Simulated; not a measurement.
# Defect states of Mg on the Ga site (charge -1) in GaP, part 2 of 2

Where do the states of Mg on the Ga site (charge -1) in GaP lie, and how far does G0W0 move them?

LDA, HSE06 and G0W0 in a supercell, plane waves, PAW. Known limits of the many-body steps: not at the basis limit; charged cell, levels uncorrected; no spin-orbit coupling.

So far. Step 3 (The perfect supercell: G0W0): The gap on the mesh goes from 1.50 eV to 1.98 eV, a correction of +0.48 eV. Between the two edge states, bare exchange in place of the xc potential would open the gap by 5.58 eV, and correlation takes back 5.09 eV. Step 4 (The perfect supercell: HSE06): The gap stands +0.79 eV against LDA.

## (7) The defect cell: G0W0, 2×2×2 mesh, 683 empty bands, screening to 85 eV, PAW set soft_1 files

This step: G0W0 on LDA, plane waves, PAW; PAW set soft_1.

Contents of input.yaml:

```yaml
crystal:
  lattice:
    - [-5.4505, 5.4505, -5.4505]
    - [5.4505, 5.4505, 5.4505]
    - [5.4505, -5.4505, -5.4505]
  atoms:
    - { symbol: Mg, position: [0.0, 0.0, 0.0] }
    - { symbol: Ga, position: [0.2486194623, 0.5021909205, 0.2486194623] }
    - { symbol: Ga, position: [0.5, 0.0, 0.5] }
    - { symbol: Ga, position: [0.7464285418, 0.4978090795, 0.7464285418] }
    - { symbol: Ga, position: [0.7513805377, 0.2535714582, 0.0] }
    - { symbol: Ga, position: [0.0, 0.7513805377, 0.2535714582] }
    - { symbol: Ga, position: [0.2486194623, 0.2486194623, 0.5021909205] }
    - { symbol: Ga, position: [0.4978090795, 0.7464285418, 0.7464285418] }
    - { symbol: Ga, position: [0.5, 0.5, 0.0] }
    - { symbol: Ga, position: [0.7513805377, 0.0, 0.2535714582] }
    - { symbol: Ga, position: [0.0, 0.5, 0.5] }
    - { symbol: Ga, position: [0.2535714582, 0.0, 0.7513805377] }
    - { symbol: Ga, position: [0.2535714582, 0.7513805377, 0.0] }
    - { symbol: Ga, position: [0.5021909205, 0.2486194623, 0.2486194623] }
    - { symbol: Ga, position: [0.7464285418, 0.7464285418, 0.4978090795] }
    - { symbol: Ga, position: [0.0, 0.2535714582, 0.7513805377] }
    - { symbol: P, position: [0.0, 0.2604343988, 0.0] }
    - { symbol: P, position: [0.2508004363, 0.7525931615, 0.2508004363] }
    - { symbol: P, position: [0.4982072747, 0.2474068385, 0.4982072747] }
    - { symbol: P, position: [0.7395656012, 0.7395656012, 0.7395656012] }
    - { symbol: P, position: [0.7491995637, 0.5017927253, 0.0] }
    - { symbol: P, position: [0.0, 0.0, 0.2604343988] }
    - { symbol: P, position: [0.2474068385, 0.4982072747, 0.4982072747] }
    - { symbol: P, position: [0.5017927253, 0.0, 0.7491995637] }
    - { symbol: P, position: [0.5017927253, 0.7491995637, 0.0] }
    - { symbol: P, position: [0.7525931615, 0.2508004363, 0.2508004363] }
    - { symbol: P, position: [0.0, 0.7491995637, 0.5017927253] }
    - { symbol: P, position: [0.2508004363, 0.2508004363, 0.7525931615] }
    - { symbol: P, position: [0.2604343988, 0.0, 0.0] }
    - { symbol: P, position: [0.4982072747, 0.4982072747, 0.2474068385] }
    - { symbol: P, position: [0.7491995637, 0.0, 0.5017927253] }
    - { symbol: P, position: [0.0, 0.5017927253, 0.7491995637] }
total_charge: -1
kpoints:
  mp_grid: { grid: [2, 2, 2] }
hamiltonian:
  xc: lda
  pseudopotentials: { kind: paw, paw: { folder: soft_1 }, xc_functional: pbe }
scf:
  occupations: { method: fixed }
gw:
  n_empty_bands: 683
  ecut_chi: 85.0
  qp_bands: [v5, c5]
  screening: { model: contour_deformation }
```

Launch:

```sh
> dft run input.yaml --threads 8 --pin off --max-ram 17510MiB --backend cpu --events-out ev --progress --plain --runs-dir out
```

Numbers of over 12 decimals in the logs are rounded to 6 here.

The log of the run:

```text
[...]
Crystal: 32 atoms, lattice volume = 647.693 Å³
Basis set: ecut = 420 eV, 12623 PW (Γ)
Bands: 175, of which v1, the nominal top of the filled ones, is band 143 counted from 1 (142 counted from 0)
Symmetry: 24 space group operations
[...]
k-points: 3 of 8
[...]
SCF iter   1: F=—  HF=-69130.967972 eV  |F-HF|=—  |Δ(HF+E_count)|=         —  Δρ=4.08e-2  dr2=1.29e1  ethr=3.10e-3  ⟨swp⟩=5.7  Hψ=1682  notcnv=0  defer=88
[...]
SCF iter  10: F=-69127.426415 eV  HF=-69127.426415 eV  |F-HF|=4.85e-9  |Δ(HF+E_count)|=   8.80e-8  Δρ=2.88e-6  dr2=6.50e-8  ethr=3.50e-11  ⟨swp⟩=14.7  Hψ=2848  notcnv=0
SCF 1 converged in 10 iterations: F = -69127.426415 eV  dr2 = 6.50e-8
[...]
G₀W₀ screening: q 1/3
[... further progress lines ...]
[...]
SCF converged after 10 iterations
Free energy (F): -69127.426415 eV
[...]
Internal energy: -69127.426415 eV  (E = F + TS)
E sigma→0 (E₀):  -69127.426415 eV
Fermi energy:    6.803035 eV
[...]
--- Band table (eV) ---
  k-point 0: bands = [... 139 lower, 5.8764, 6.8030, 6.8030, 6.8030, 8.2314, 8.2314, 8.2314, 8.3383, ... 28 higher]
  k-point 1: bands = [... 139 lower, 5.5816, 5.9117, 6.4446, 6.6143, 8.7047, 8.8834, 9.2699, 9.3045, ... 28 higher]
  k-point 2: bands = [... 139 lower, 5.6181, 5.9967, 5.9967, 5.9967, 8.2310, 8.2310, 8.2310, 8.4864, ... 28 higher]
[...]
0   139      5.8764   -16.3348     1.8698   -14.3100  0.7507     5.7210     5.7214  root
     0   140      5.8764   -16.3348     1.8698   -14.3100  0.7507     5.7210     5.7214  root
     0   141      6.8030   -17.0306     1.5020   -15.4380  0.7593     6.7123     6.7125  root
     0   142      6.8030   -17.0306     1.5020   -15.4380  0.7593     6.7123     6.7125  root
     0   143      6.8030   -17.0306     1.5020   -15.4380  0.7593     6.7123     6.7125  root
     0   144      8.2314    -6.9357    -3.6195   -10.9703  0.7870     8.6491     8.6465  root
     0   145      8.2314    -6.9357    -3.6195   -10.9703  0.7870     8.6491     8.6465  root
     0   146      8.2314    -6.9357    -3.6195   -10.9703  0.7870     8.6491     8.6465  root
     0   147      8.3383    -9.9517    -3.8039   -14.5928  0.7750     9.1875     9.1756  root
     0   148      8.4167    -7.8521    -3.6828   -12.1277  0.7801     9.0150     9.0095  root
     1   139      5.3665   -16.1667     1.8512   -14.1827  0.7502     5.2333     5.2336  root
     1   140      5.5816   -15.7914     1.9193   -13.7022  0.7465     5.4111     5.4116  root
     1   141      5.9117   -16.0771     1.8822   -14.0216  0.7493     5.7379     5.7384  root
     1   142      6.4446   -16.9857     1.5344   -15.3729  0.7597     6.3661     6.3662  root
[...]
2   144      8.2310    -9.4028    -3.6619   -13.8320  0.7779     9.0077     8.9982  root
     2   145      8.2310    -9.4028    -3.6619   -13.8320  0.7779     9.0077     8.9982  root
     2   146      8.2310    -9.4028    -3.6619   -13.8320  0.7779     9.0077     8.9982  root
     2   147      8.4864    -8.8334    -3.7100   -13.2579  0.7780     9.2092     9.2009  root
     2   148      8.7203    -7.5416    -3.7018   -11.8452  0.7813     9.3278     9.3220  root
```

Wall time 5.4 min (8 threads of Arm Neoverse V2, shared host); peak memory 7.1 GiB.

Numbers from this step:

```
bands summed                                 : 826
RPA ε∞ on this mesh (eigenvalues)            : 11.97, 11.97, 11.97
plane waves in the screening matrix          : 1157
q-points in the mesh                         : 8
G0W0, highest filled to lowest empty level   : 1.934 eV
k of the highest filled level                : 0, 0, 0
k of the lowest empty level                  : 0, 0, 0
the same at the start                        : 1.428 eV
Z of the highest filled level                : 0.7593
Z of the lowest empty level                  : 0.7870
least direct G0W0 gap on the computed points : 1.934 eV
```

The gap on the mesh goes from 1.43 eV to 1.93 eV, a correction of +0.51 eV. Between the two edge states, bare exchange in place of the xc potential would open the gap by 5.63 eV, and correlation takes back 5.12 eV.

Limits: finite bands, cutoff and mesh; charged cell, levels uncorrected; no spin-orbit coupling. v1 is the top filled band, c1 the lowest empty one. Levels before and after the correction, in eV, zero at the valence-band top of each column:

|  | conduction bottom | valence top |
| --- | --- | --- |
| Kohn-Sham | 1.43 | 0.00 |
| G0W0 | 1.93 | 0.00 |

```csv
,level,occupation,energy (eV)
Kohn-Sham,Γ v5-v4,2,-0.927
Kohn-Sham,Γ v3-v1,2,0.000
Kohn-Sham,Γ c1-c3,0,1.428
Kohn-Sham,Γ c4,0,1.535
Kohn-Sham,Γ c5,0,1.614
G0W0,Γ v5-v4,2,-0.991
G0W0,Γ v3-v1,2,0.000
G0W0,Γ c1-c3,0,1.934
G0W0,Γ c4,0,2.463
G0W0,Γ c5,0,2.297
```

## (8) The defect cell: HSE06

This step: DFT, HSE06, plane waves, PAW; PAW set soft_1.

Changes to input.yaml since step 7:

```diff
@@ -42,10 +42,12 @@
 hamiltonian:
-  xc: lda
-  pseudopotentials: { kind: paw, paw: { folder: soft_1 }, xc_functional: pbe }
+  xc: hse06
+  pseudopotentials: { kind: paw, paw: { folder: soft_1 } }
 scf:
   occupations: { method: fixed }
-gw:
-  n_empty_bands: 683
-  ecut_chi: 85.0
-  qp_bands: [v5, c5]
-  screening: { model: contour_deformation }
+  n_extra_bands: 7
+output:
+  eigenvalues: true
+  write_density: true
+  write_potential: true
+  elf: true
+  volumetric_format: npy
```

The log of the run:

```text
[...]
Crystal: 32 atoms, lattice volume = 647.693 Å³
Basis set: ecut = 420 eV, 12623 PW (Γ)
Bands: 150, of which v1, the nominal top of the filled ones, is band 143 counted from 1 (142 counted from 0)
Symmetry: 24 space group operations
[...]
k-points: 3 of 8
[...]
SCF iter   1: F=—  HF=-70767.621015 eV  |F-HF|=—  |Δ(HF+E_count)|=         —  Δρ=4.15e-2  dr2=1.36e1  ethr=1.00e-1  ⟨swp⟩=5.3  Hψ=1386  notcnv=0
[...]
SCF iter   7: F=-70765.851395 eV  HF=-70765.851497 eV  |F-HF|=1.02e-4  |Δ(HF+E_count)|=   3.55e-4  Δρ=1.29e-4  dr2=1.43e-4  ethr=1.65e-7  ⟨swp⟩=5.3  Hψ=1559  notcnv=0  defer=1
SCF 1 stopped early in 7 iterations: F = -70765.851395 eV  dr2 = 1.43e-4
[...]
Frozen-core exchange: fock
SCF iter   1: F=—  HF=-70782.856193 eV  |F-HF|=—  |Δ(HF+E_count)|=         —  Δρ=1.37e-2  dr2=4.99e-1  ethr=5.00e-7  ⟨swp⟩=9.7  Hψ=3248  notcnv=0
[...]
SCF iter   6: F=-70782.772637 eV  HF=-70782.772665 eV  |F-HF|=2.72e-5  |Δ(HF+E_count)|=   3.32e-4  Δρ=3.86e-5  dr2=8.60e-5  ethr=3.07e-7  ⟨swp⟩=3.7  Hψ=1134  notcnv=0
SCF 2 stopped early in 6 iterations: F = -70782.772637 eV  dr2 = 8.60e-5
hybrid outer 1: dexx = +1.671e-1 eV, tail = 7.43e-4 eV
[...]
Frozen-core exchange: fock
SCF iter   1: F=—  HF=-70782.769251 eV  |F-HF|=—  |Δ(HF+E_count)|=         —  Δρ=5.08e-5  dr2=1.88e-5  ethr=1.30e-6  ⟨swp⟩=3.3  Hψ=1100  notcnv=0
[...]
SCF iter   6: F=-70782.769299 eV  HF=-70782.769299 eV  |F-HF|=1.44e-8  |Δ(HF+E_count)|=   1.25e-7  Δρ=8.51e-7  dr2=2.86e-8  ethr=4.08e-11  ⟨swp⟩=4.3  Hψ=1418  notcnv=0
SCF 3 converged in 6 iterations: F = -70782.769299 eV  dr2 = 2.86e-8
[...]
Free energy (F): -70782.769295 eV
Frozen-core exchange: fock
[...]
Internal energy: -70782.769295 eV  (E = F + TS)
E sigma→0 (E₀):  -70782.769295 eV
Fermi energy:    6.595259 eV
[...]
--- Band table (eV) ---
  k-point 0: bands = [... 139 lower, 5.5882, 6.5953, 6.5953, 6.5953, 8.8162, 8.8162, 8.8162, 9.0960, ... 3 higher]
  k-point 1: bands = [... 139 lower, 5.3058, 5.6335, 6.2236, 6.3916, 9.3662, 9.5618, 10.0016, 10.0710, ... 3 higher]
  k-point 2: bands = [... 139 lower, 5.3372, 5.7053, 5.7053, 5.7053, 9.0242, 9.0242, 9.0242, 9.2462, ... 3 higher]
```

It took 85 s on 8 threads; peak memory 6.8 GiB.

This step gave:

```
highest filled to lowest empty level : 2.221 eV
highest filled level at              : k = Γ
lowest empty level at                : k = Γ
least direct gap                     : 2.221 eV
exact-exchange fraction              : 0.25
```

The gap stands +0.79 eV against LDA, and the conduction bottom moves to Γ.

## (9) Levels and corrections

Bands near the gap of the defect cell: share of density within 3 Å of the centre, width over the mesh, and mean G0W0 correction less that of v1. Within a degenerate set only the sum of the shares has meaning.

| band | share near centre | LDA width (eV) | mean correction (eV) | Z |
| --- | --- | --- | --- | --- |
| v5 | 0.26 | 0.51 | −0.01 | 0.75 |
| v4 | 0.37 | 0.29 | −0.03 | 0.75 |
| v3 | 0.37 | 0.89 | −0.02 | 0.75 |
| v2 | 0.14 | 0.81 | +0.01 | 0.76 |
| v1 | 0.28 | 0.81 | +0.00 | 0.76 |
| c1 | 0.09 | 0.47 | +0.70 | 0.78 |
| c2 | 0.21 | 0.65 | +0.70 | 0.78 |
| c3 | 0.08 | 1.04 | +0.74 | 0.78 |
| c4 | 0.10 | 0.97 | +0.88 | 0.77 |
| c5 | 0.14 | 0.90 | +0.76 | 0.78 |

```
level  gap, perfect (eV)  highest filled to lowest empty, defect cell (eV)
  LDA               1.50                                              1.43
HSE06               2.29                                              2.22
 G0W0               1.98                                              1.93
```

## (10) Results

| Quantity | Value |
| --- | --- |
| LDA, defect cell | 1.43 eV |
| HSE06, defect cell | 2.22 eV |
| G0W0, defect cell | 1.93 eV |
| G0W0, perfect cell | 1.98 eV |
| supercell | 32 atoms, 2×2×2 mesh |
| known limits | not at the basis limit; charged cell, levels uncorrected; no spin-orbit coupling |

In words: No band shown gathers strongly near the centre, so the defect puts no clear level into the gap. G0W0 opens the host gap by +0.48 eV and the separation of highest filled and lowest empty level in the defect cell by +0.51 eV. Levels are vertical, at one geometry; charge transition levels would need relaxation in each state. The cell is charged and its levels carry no finite-size correction. The many-body steps are scalar-relativistic: spin-orbit coupling is not in them.

[Paths, hosts, dates, memory and timing lines, banners, echoed tables and standing remarks are left out of the program output.]

[Logs are printed without paths, hosts, clocks, repeated set-up lines and the standing remarks that a program may print on its own settings, such as how far it seeks lower states.]

[Runs of the session that timed out or met a known fault of the program may be left out.]

[Cells called generated may have been cut or substituted from an entry of the Crystallography Open Database or the Materials Project.]

[Hosts, paths, dates, database ids (printed as entryN), source tags and the programs' standing remarks are cut or masked in the printed files.]
